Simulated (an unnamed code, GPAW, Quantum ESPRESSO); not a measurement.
# Monolayer SrPb2N2: surface electronic structure, part 2 of 7

Aim: the bands that angle-resolved photoemission would see on monolayer SrPb2N2, and the vacuum level. Spin–orbit coupling is left out of the bands unless a step names it.

unnamed code, Quantum ESPRESSO 7.5 and GPAW 26.7.0; DFT, LDA, plane-wave PAW, default files, scalar-relativistic (the session's first sound run).

So far, gap on the k-mesh (eV): step 2 (the crystal that the slab is cut from) 0.333.

## (3) Relaxing the atoms

System of this step: SrPb2N2. The cell holds 5 atoms: 2 Pb, 2 N and 1 Sr. Cell: a = 3.582 Å, b = 3.582 Å, c = 20.807 Å, α = 90.0°, β = 90.0°, γ = 120.0°. It derives from SrPb2N2. How the cell was made: sheets cut from a layered crystal; 1 sheet. Regions: L1, 1 atom (1 Pb); L2, 1 atom (1 N); L3, 1 atom (1 Sr); rest, 2 atoms (1 N and 1 Pb). Vacuum lies along c.

The cut or typed positions aren't at rest, and spectra shift with geometry, so the relaxation comes first. A dispersion term is on. Its parameters are those fitted for PBE, a rough choice beside LDA, which binds strongly by itself.

Input file input.yaml:

```yaml
crystal:
  lattice:
    - [3.582427952, 0.0, 0.0]
    - [-1.791213976, 3.102473613, 0.0]
    - [0.0, 0.0, 20.807360457]
  atoms:
    - { symbol: Pb, position: [0.333333333, 0.666666667, 0.639550628] }
    - { symbol: "N", position: [0.666666667, 0.333333333, 0.578555449] }
    - { symbol: Sr, position: [0.0, 0.0, 0.5] }
    - { symbol: "N", position: [0.333333333, 0.666666667, 0.421444551] }
    - { symbol: Pb, position: [0.666666667, 0.333333333, 0.360449372] }
kpoints:
  mp_grid: { grid: [6, 6, 1] }
scf:
  occupations: { method: fermi_dirac, width: 0.02 }
  n_extra_bands: 8
hamiltonian:
  xc: lda
  pseudopotentials: { kind: paw }
  dispersion: d3bj
output:
  forces: true
  write_potential: true
  volumetric_format: []
relax:
  f_tol: 0.03
  max_steps: 45
  cell: { fix: [c, alpha, beta] }
```

Started as:

```console
> dft run input.yaml --threads 4 --pin off --max-ram 12288MiB --backend cpu --events-out ev --progress --plain --runs-dir out
```

Numbers of over 12 decimals in the logs are rounded to 6 here.

The program printed:

```text
Warning: the engine holds no damping parameters fitted to this dispersion correction and functional, so the run takes those fitted to pbe (hamiltonian.dispersion, under Limitations)
[...]
Crystal: 5 atoms, lattice volume = 231.261 Å³
Basis set: ecut = 420 eV, 4431 PW (Γ)
Bands: 32, of which v1, the nominal top of the filled ones, is band 24 counted from 1 (23 counted from 0)
Symmetry: 12 space group operations
[...]
k-points: 7 of 36
[...]
SCF iter   1: F=—  HF=-27398.770648 eV  |F-HF|=—  |Δ(HF+E_count)|=         —  Δρ=7.43e-3  dr2=1.87e-1  ethr=1.77e-3  ⟨swp⟩=11.7  Hψ=1527  notcnv=0  defer=1
[...]
SCF iter   8: F=-27398.726255 eV  HF=-27398.726255 eV  |F-HF|=3.69e-8  |Δ(HF+E_count)|=   3.27e-7  Δρ=4.37e-6  dr2=5.29e-8  ethr=2.08e-10  ⟨swp⟩=11.1  Hψ=2051  notcnv=0
SCF 1 converged in 8 iterations: F = -27398.726255 eV  dr2 = 5.29e-8
[...]
relax step   1: F+E_penalty+E_count = -27398.72625493 eV  Δ(F+E_penalty+E_count) = +0.000e0 eV  max|allowed force component| = 4.931e-1 eV/Å  Δτ_max = 0.0000 Å  P = -2.728 GPa  Ω = 231.261 Å³  fix = [c, alpha, beta]  reactions: c -2.171 GPa  (8 SCF iters, dr2 threshold 1.00e-7 eV, accepted)
Crystal: 5 atoms, lattice volume = 213.831 Å³
Basis set: ecut = 420 eV, 4149 PW (Γ)
[...]
iter 1 solved again at ethr=2.93e-3 eV; its pass at ethr=3.10e-3 eV (dr2=1.41e0 eV) is discarded
[...]
SCF iter   8: F=-27398.741408 eV  HF=-27398.741408 eV  |F-HF|=4.07e-8  |Δ(HF+E_count)|=   4.24e-7  Δρ=6.58e-6  dr2=8.86e-8  ethr=1.04e-9  ⟨swp⟩=13.3  Hψ=1995  notcnv=0
SCF 2 converged in 8 iterations: F = -27398.741408 eV  dr2 = 8.86e-8
relax step   2: F+E_penalty+E_count = -27398.74140825 eV  Δ(F+E_penalty+E_count) = -1.515e-2 eV  max|allowed force component| = 7.879e-1 eV/Å  Δτ_max = 0.1950 Å  P = +2.752 GPa  Ω = 213.831 Å³  energy of the carried Pulay correction = +1.241e-2 eV  fix = [c, alpha, beta]  reactions: c +3.956 GPa  (8 SCF iters, dr2 threshold 5.00e-7 eV, accepted)
Crystal: 5 atoms, lattice volume = 214.003 Å³
[...]
SCF iter   8: F=-27398.892031 eV  HF=-27398.892031 eV  |F-HF|=4.07e-9  |Δ(HF+E_count)|=   2.30e-7  Δρ=2.33e-6  dr2=1.46e-8  ethr=1.04e-9  ⟨swp⟩=12.7  Hψ=1874  notcnv=0
SCF 3 converged in 8 iterations: F = -27398.892031 eV  dr2 = 1.46e-8
relax step   3: F+E_penalty+E_count = -27398.89203107 eV  Δ(F+E_penalty+E_count) = -1.506e-1 eV  max|allowed force component| = 3.876e-1 eV/Å  Δτ_max = 0.1940 Å  P = -0.147 GPa  Ω = 214.003 Å³  energy of the carried Pulay correction = +1.228e-2 eV  fix = [c, alpha, beta]  reactions: c -1.035 GPa  (8 SCF iters, dr2 threshold 5.00e-7 eV, accepted)
[...]
relax step   4: F+E_penalty+E_count = -27398.90508432 eV  Δ(F+E_penalty+E_count) = -1.305e-2 eV  max|allowed force component| = 1.669e-1 eV/Å  Δτ_max = 0.0362 Å  P = +0.299 GPa  Ω = 214.869 Å³  energy of the carried Pulay correction = +1.164e-2 eV  fix = [c, alpha, beta]  reactions: c +0.002 GPa  (6 SCF iters, dr2 threshold 5.00e-7 eV, accepted)
[...]
relax step   5: F+E_penalty+E_count = -27398.90869988 eV  Δ(F+E_penalty+E_count) = -3.616e-3 eV  max|allowed force component| = 9.963e-3 eV/Å  Δτ_max = 0.0178 Å  P = +0.028 GPa  Ω = 216.819 Å³  energy of the carried Pulay correction = +1.021e-2 eV  fix = [c, alpha, beta]  reactions: c +0.005 GPa  (6 SCF iters, dr2 threshold 5.00e-7 eV, accepted)
[...]
SCF iter   7: F=-27398.901599 eV  HF=-27398.901599 eV  |F-HF|=2.55e-11  |Δ(HF+E_count)|=  1.09e-11  Δρ=8.69e-8  dr2=1.69e-11  ethr=1.00e-12  ⟨swp⟩=8.3  Hψ=1598  notcnv=0
SCF 6 converged in 7 iterations: F = -27398.901599 eV  dr2 = 1.69e-11
relax step   6: F+E_penalty+E_count = -27398.90159891 eV  Δ(F+E_penalty+E_count) = +7.101e-3 eV  max|allowed force component| = 9.696e-3 eV/Å  Δτ_max = 0.0000 Å  P = -0.020 GPa  Ω = 216.819 Å³  fix = [c, alpha, beta]  reactions: c -0.022 GPa  stress off target by 1.89e-2 GPa on what of the cell is left free  SCF on the basis re-selected at this cell (its energy is not comparable with the rows above)  (7 SCF iters)
basis re-selected at this cell: Δ(F+E_penalty+E_count) = +7.101e-3 eV, ΔP = -0.048 GPa vs the last step (what re-selecting the basis moved, of the pressure what is left beyond the Pulay correction that the steps carried, after the strain that the cell walked since its last selection, with what the two solves' SCF thresholds leave and, on support functions, any second-order correction that the steps lacked; it is no m [...]
WARN: The output density's exchange-correlation potential varies sharply where the density is thin. Do not read a vacuum level from v_tot or v_xc, or from such a field of the output density. On a cell that repeats whose density bears no net charge and no dipole along the vacuum's axis use v_es (v_loc + v_h of the components); under efield.dipole_correction with no amplitude use v_es + v_field, which holds any externa [...]
SCF converged after 7 iterations
Free energy (F): -27398.901599 eV
[...]
Internal energy: -27398.901599 eV  (E = F + TS)
E sigma→0 (E₀):  -27398.901599 eV
Fermi energy:    2.406526 eV
[...]
--- Forces (eV/Å), atoms counted from 1 ---
  atom   1  Pb     0.00000000     0.00000000     0.00298640
  atom   2  N      0.00000000     0.00000000    -0.00969638
  atom   3  Sr     0.00000000    -0.00000000     0.00000000
  atom   4  N      0.00000000    -0.00000000     0.00969638
  atom   5  Pb     0.00000000     0.00000000    -0.00298640
  max |Σ_I F_I| component: 9.25e-18 eV/Å
--- Stress (GPa, compression-positive) ---
       -0.018910      -0.000000       0.000000
       -0.000000      -0.018910       0.000000
        0.000000       0.000000      -0.022008
  P = ⅓ Tr σ = -0.0199 GPa (-0.199 kbar)
--- Band table (eV; the first three rows and the last of 7) ---
  k-point 0: bands = [... 20 lower, 0.6171, 1.2320, 1.2320, 1.5097, 3.2979, 3.9098, 6.0987, 6.5201, ... 4 higher]
  k-point 1: bands = [... 20 lower, 0.4882, 0.7637, 0.9606, 1.4502, 4.2571, 4.6018, 6.0918, 6.7171, ... 4 higher]
  k-point 2: bands = [... 20 lower, 0.0714, 0.5822, 0.6940, 1.3574, 4.1103, 4.4658, 5.3536, 6.1984, ... 4 higher]
  k-point 6: bands = [... 20 lower, -0.4119, -0.4119, 0.8724, 0.8724, 4.3005, 4.5918, 5.4786, 5.4786, ... 4 higher]
--- Relaxed structure (5 steps of the walk, 5 accepted, 1 SCFs on fresh bases) ---
  F+E_penalty+E_count = -27398.90159891 eV   max|allowed force component| = 9.696e-3 eV/Å   (the final SCF, on the basis selected at the relaxed cell)
  cell:  # Å, volume = 216.8188 Å³
    - [3.468763, 0.0, 0]
    - [-1.734382, 3.004037, 0]
    - [0, 0, 20.807360457]
  atoms:
    - { symbol: Pb, position: [0.333333, 0.666667, 0.637216] }
    - { symbol: N, position: [0.666667, 0.333333, 0.576210] }
    - { symbol: Sr, position: [0, 0, 0.5] }
    - { symbol: N, position: [0.333333, 0.666667, 0.423790] }
    - { symbol: Pb, position: [0.666667, 0.333333, 0.362784] }
```

Elapsed: 3.5 s, on 4 threads of Intel Xeon 6975P-C (Granite Rapids), shared host; peak memory 0.6 GiB; 12 s of CPU time.

Relaxation path:

| step | energy less that of the first step (eV) | largest force component (eV/Å) | pressure (GPa) | volume (Å³) |
| --- | --- | --- | --- | --- |
| 1 | 0.0000 | 0.4931 | -2.73 | 231.26 |
| 2 | -0.0152 | 0.7879 | 2.75 | 213.83 |
| 3 | -0.1658 | 0.3876 | -0.15 | 214.00 |
| 4 | -0.1788 | 0.1669 | 0.30 | 214.87 |
| 5 | -0.1824 | 0.0100 | 0.03 | 216.82 |
| 6* | -0.1753 | 0.0097 | -0.02 | 216.82 |

Relaxation steps marked * repeat the geometry before them on a plane-wave basis chosen anew for their cell, so energy and pressure can jump there.

The run keeps the 12 symmetry operations that it works with, so distortions that break them were not tested.

| cell as run | before | after | change |
| --- | --- | --- | --- |
| a (Å) | 3.582 | 3.469 | -3.2 % |
| b (Å) | 3.582 | 3.469 | -3.2 % |

The atoms that moved most (Å, along periodic axes as changes of fractional coordinates times the final cell, across vacuum about the mean position):

| atom | dx | dy | dz | length |
| --- | --- | --- | --- | --- |
| N2 | 0.000 | 0.000 | -0.049 | 0.049 |
| N4 | 0.000 | 0.000 | 0.049 | 0.049 |
| Pb5 | 0.000 | 0.000 | 0.049 | 0.049 |
| Pb1 | 0.000 | 0.000 | -0.049 | 0.049 |

Final coordinates:

```xyz
5
Lattice="3.4688 0.0000 0.0000 -1.7344 3.0040 0.0000 0.0000 0.0000 20.8074" Properties=species:S:1:pos:R:3
Pb    0.0000    2.0027   13.2588
N     1.7344    1.0013   11.9894
Sr    0.0000    0.0000   10.4037
N     0.0000    2.0027    8.8179
Pb    1.7344    1.0013    7.5486
```

A gap read on the k-mesh alone can miss the band edges.

Numbers from this step:

- free energy: -27398.9016 eV
- Fermi energy: 2.407 eV
- pressure: -0.01994 GPa
- gap on the k-mesh: 1.788 eV
- ionisation potential, upper face: 5.103 eV
- upper vacuum level less the lowest empty level (Kohn–Sham affinity): 3.314 eV
- ionisation potential, lower face: 5.103 eV

The relaxation ends with a largest force component of 0.0097 eV/Å.

## (4) Bands by layer

The main run: bands along the zone's path, the projected DOS and the planar potential.

Input file input.yaml:

```yaml
crystal:
  lattice:
    - [3.4687631412, 0.0, 0.0]
    - [-1.7343815706, 3.004037, 0.0]
    - [0.0, 0.0, 20.807360457]
  atoms:
    - { symbol: Pb, position: [0.3333333333, 0.6666666667, 0.6372157843] }
    - { symbol: "N", position: [0.6666666667, 0.3333333333, 0.5762100735] }
    - { symbol: Sr, position: [0.0, 0.0, 0.5] }
    - { symbol: "N", position: [0.3333333333, 0.6666666667, 0.4237899265] }
    - { symbol: Pb, position: [0.6666666667, 0.3333333333, 0.3627842157] }
kpoints:
  mp_grid: { grid: [12, 12, 1] }
scf:
  occupations: { method: fermi_dirac, width: 0.02 }
  n_extra_bands: 8
hamiltonian:
  xc: lda
  pseudopotentials: { kind: paw }
output:
  forces: true
  write_potential: true
  volumetric_format: []
  efg: { contact_densities: true }
  dos:
    projected: true
    de: 0.05
    e_range: [-30, 12]
    method: { smearing: { sigma: 0.12, scheme: gaussian } }
  eigenstates:
    kpoints:
      - [0.33333333, 0.33333333, 0.0]
      - [0.31666667, 0.31666667, 0.0]
      - [0.3, 0.3, 0.0]
      - [0.28333333, 0.28333333, 0.0]
      - [0.26666667, 0.26666667, 0.0]
      - [0.25, 0.25, 0.0]
      # [... 40 more points ...]
      - [0.36666667, 0.26666667, 0.0]
      - [0.35, 0.3, 0.0]
    e_range: [-8.0, 6.0]
    unfold:
      supercell_matrix: [[1, 0, 0], [0, 1, 0], [0, 0, 1]]
      layers:
        axis: 3
        edges: [0.170545, 0.451361, 0.451461, 0.548539, 0.548639, 0.829455]
```

The program printed:

```text
[...]
Crystal: 5 atoms, lattice volume = 216.819 Å³
Basis set: ecut = 420 eV, 4251 PW (Γ)
Bands: 32, of which v1, the nominal top of the filled ones, is band 24 counted from 1 (23 counted from 0)
Symmetry: 12 space group operations
[...]
k-points: 19 of 144
[...]
SCF iter   1: F=—  HF=-27397.707173 eV  |F-HF|=—  |Δ(HF+E_count)|=         —  Δρ=7.44e-3  dr2=2.22e-1  ethr=1.77e-3  ⟨swp⟩=11.6  Hψ=4203  notcnv=0  defer=1
[...]
SCF iter   8: F=-27397.650931 eV  HF=-27397.650931 eV  |F-HF|=4.91e-10  |Δ(HF+E_count)|=   2.88e-8  Δρ=1.57e-6  dr2=4.07e-9  ethr=2.08e-10  ⟨swp⟩=20.9  Hψ=6046  notcnv=0
SCF 1 converged in 8 iterations: F = -27397.650931 eV  dr2 = 4.07e-9
[...]
NSCF: frozen V_eff on 48 k-points
[...]
SCF converged after 8 iterations
Free energy (F): -27397.650931 eV
[...]
Internal energy: -27397.650931 eV  (E = F + TS)
E sigma→0 (E₀):  -27397.650931 eV
Fermi energy:    2.449364 eV
[...]
--- Forces (eV/Å), atoms counted from 1 ---
  atom   1  Pb     0.00000000     0.00000000     0.12328266
  atom   2  N     -0.00000000     0.00000000     0.00347306
  atom   3  Sr    -0.00000000     0.00000000     0.00000000
  atom   4  N      0.00000000    -0.00000000    -0.00347306
  atom   5  Pb    -0.00000000    -0.00000000    -0.12328266
  max |Σ_I F_I| component: 1.39e-17 eV/Å
[...]
atom   1  Pb V_zz =   -27.911840   η = 0.0000   by run symmetry: allowed
            electrostatic potential = -17471.089419 V   contact ρ = 16469013.142599 e/Å³
  atom   2  N  V_zz =    -1.412795   η = 0.0000   by run symmetry: allowed
            electrostatic potential = -509.990502 V   contact ρ = 1394.034936 e/Å³
  atom   3  Sr V_zz =    -4.055936   η = 0.0000   by run symmetry: allowed
            electrostatic potential = -5505.337323 V   contact ρ = 399270.621717 e/Å³
  atom   4  N  V_zz =    -1.412795   η = 0.0000   by run symmetry: allowed
            electrostatic potential = -509.990502 V   contact ρ = 1394.034936 e/Å³
  atom   5  Pb V_zz =   -27.911840   η = 0.0000   by run symmetry: allowed
            electrostatic potential = -17471.089419 V   contact ρ = 16469013.142599 e/Å³
--- Band table (eV; the first three rows and the last of 19) ---
  k-point 0: bands = [... 20 lower, 0.6079, 1.2223, 1.2223, 1.5030, 3.2943, 3.9052, 6.0965, 6.5176, ... 4 higher]
  k-point 1: bands = [... 20 lower, 0.5798, 0.8606, 1.1426, 1.5662, 3.7151, 4.0159, 6.1974, 6.5833, ... 4 higher]
  k-point 2: bands = [... 20 lower, 0.4791, 0.7572, 0.9513, 1.4425, 4.2529, 4.5973, 6.0873, 6.7127, ... 4 higher]
  k-point 18: bands = [... 20 lower, -0.4193, -0.4193, 0.8668, 0.8668, 4.2958, 4.5865, 5.4747, 5.4747, ... 4 higher]
```

It took 4 s on 4 threads; peak memory 0.73 GiB.

This step gave:

```yaml
free_energy: -27397.6509 eV
fermi_energy: 2.449 eV
gap_on_the_k_mesh: 1.728 eV
share_of_occupied_states_in_no_projected_shell: 0.009 of the occupied states in the window
ionisation_potential_upper_face: 5.049 eV
upper_vacuum_level_less_the_lowest_empty_level_kohn_sham_affinity: 3.321 eV
ionisation_potential_lower_face: 5.049 eV
```

A(k,E), total over k along the path and E. Zero: valence-band maximum.

Ten even steps from '_' (0.0 eV⁻¹) to '@' (5.0 eV⁻¹), each cell a mean:
```
==----++++::..--****----::----==****--______::----++++----==
::----++**::::++##**++**++******##==..__--++--------++..::::
__..==****@@@@%%==--------------------**--____________++..__
++**::..____..____________________--==::..________..--::++**
______..==++++++--______________::----::..--------::________
++**++==::______--==..______..====::--==--__________::++++++
__________________..====::--==::________--++**++**++==______
______________________::::::__________________..____________
____________________________________________________________
____________________________________________________________
__________..::--------++##**==------::--::::::----::..______
**********==----++####**++************++==--..____::==++++**
________::--++##****%%**++**%%##++----======**##**--....____
****++--..------==::__________::==----::..::::--::++++--++++
::....==##**--::__________________::::::--::--------::==--::
::==**--____________________________..::::------------==--::
::..____________________________________________________..::
____________________________________________________________
____________________________________________________________
____________________________________________________________
____________________________________________________________
____..--==**++++++--::::::::::--==++==----..________________
```
Columns: k along the path (Å⁻¹) from 0 to 2.86; rows upwards: E (eV) from -6.82 to 5.97.

A(k,E), top over k along the path and E. Zero: valence-band maximum.

Ten even steps from '0' (0.01 eV⁻¹) to '9' (1.81 eV⁻¹), each cell a mean:
```
333552125511111354100034466433
122782145333333463103644346121
015559984222222223374100000520
673100100000000003521000002267
100157774000000024421222210001
787620004620001553354000003677
000000000155346200004676775100
000000000002330000000001000000
000000000000000000000000000000
000000000000000000000000000000
000001333347975433333334421000
777765446888688877755311125677
000134697796568864455578732100
676424444300000254321333376456
321587430000000003224334333443
357410000000000000133433434543
210000000000000000000000000012
000000000000000000000000000000
000000000000000000000000000000
000000000000000000000000000000
000000000000000000000000000000
012457777433333456553111000000
```
Columns: k along the path (Å⁻¹) from 0 to 2.86; rows upwards: E (eV) from -6.82 to 5.97.

A(k,E), middle over k along the path and E. Zero: valence-band maximum.

Ten even steps from '0' (0.00 eV⁻¹) to '9' (1.31 eV⁻¹), each cell a mean:
```
532651003556355334200012222125
355222587544344453102210001143
003799986543334442231000000310
332000000000000003432000026333
000011110000000000112556630000
111100000100000111122000000111
000000000011001000001222221000
000000000000000000000000000000
000000000000000000000000000000
000000000000000000000000000000
000001222222322222221111100000
223443333322222343432200012222
000001133466566421111133311000
554201112200000221100111122244
000233210000000001112122111210
011100000000000000011122211100
000000000000000000000000000000
000000000000000000000000000000
000000000000000000000000000000
000000000000000000000000000000
000000000000000000000000000000
000011111100000111100000000000
```
Columns: k along the path (Å⁻¹) from 0 to 2.86; rows upwards: E (eV) from -6.82 to 5.97.

Peaks of A(k,E) at the labelled points: for each region the eleven nearest the zero at most, each over 6 % of that point's highest, and the highest may be left out; weight and spread sum the levels within three half widths or 0.3 eV, so near peaks share levels. Peaks of the spectral function, the first 40 of 85 rows:

| point | weight on | E (eV) | A (1/eV) | weight near the peak | rms spread of levels (eV) |
| --- | --- | --- | --- | --- | --- |
| K | total | -3.42 | 6.301 | 1 | 0 |
| K | total | -2.72 | 6.234 | 1 | 0 |
| K | total | -1.98 | 12.42 | 2 | 0 |
| K | total | -0.7 | 12.73 | 2 | 0 |
| K | total | 2.72 | 6.472 | 2 | 0.145 |
| K | total | 3.02 | 6.578 | 2 | 0.145 |
| K | total | 3.9 | 12.64 | 2 | 0 |
| K | total | 5.52 | 12.45 | 2 | 0 |
| K | top | -3.42 | 2.972 | 0.472 | 0 |
| K | top | -2.72 | 2.93 | 0.471 | 0 |
| K | top | -1.98 | 4.763 | 0.766 | 0 |
| K | top | -0.7 | 5.61 | 0.882 | 0 |
| K | top | 2.72 | 3.036 | 0.948 | 0.145 |
| K | top | 3.02 | 3.146 | 0.948 | 0.145 |
| K | top | 3.9 | 5.44 | 0.861 | 0 |
| K | top | 5.52 | 3.875 | 0.622 | 0 |
| K | middle | -3.42 | 0.355 | 0.056 | 0 |
| K | middle | -2.72 | 0.372 | 0.058 | 0 |
| K | middle | -1.98 | 2.881 | 0.465 | 0 |
| K | middle | -0.7 | 1.504 | 0.236 | 0 |
| K | middle | 2.72 | 0.398 | 0.103 | 0.143 |
| K | middle | 3.02 | 0.283 | 0.103 | 0.143 |
| K | middle | 3.9 | 1.759 | 0.278 | 0 |
| K | middle | 5.52 | 4.687 | 0.754 | 0 |
| Γ | total | -6.76 | 6.389 | 1 | 0 |
| Γ | total | -1.42 | 6.515 | 1 | 0 |
| Γ | total | -0.96 | 12.91 | 2 | 0 |
| Γ | total | -0.34 | 12.8 | 3 | 0.132 |
| Γ | total | -0.06 | 6.701 | 3 | 0.132 |
| Γ | total | 1.72 | 6.373 | 1 | 0 |
| Γ | total | 2.34 | 6.388 | 1 | 0 |
| Γ | total | 4.52 | 6.417 | 1 | 0 |
| Γ | total | 4.96 | 9.099 | 2 | 0.033 |
| Γ | total | 5 | 9.094 | 2 | 0.033 |
| Γ | total | 6.08 | 14.99 | 3 | 0.031 |
| Γ | top | -6.76 | 2.926 | 0.458 | 0 |
| Γ | top | -1.42 | 2.062 | 0.313 | 0 |
| Γ | top | -0.96 | 5.461 | 0.847 | 0 |
| Γ | top | -0.34 | 5.971 | 1.347 | 0.129 |
| Γ | top | -0.06 | 2.773 | 1.347 | 0.129 |

(Continued in part 3 of 7.)

[Logs are printed without paths, hosts, clocks, repeated set-up lines and the standing remarks that a program may print on its own settings, such as how far it seeks lower states.]

[Hosts, paths, dates, database ids (printed as entryN), source tags and the programs' standing remarks are cut or masked in the printed files.]

[Maps of the electrostatic potential energy from the unnamed code leave out the sawtooth potential of an applied field or a dipole correction, so their vacuum need not be flat; work functions include it.]
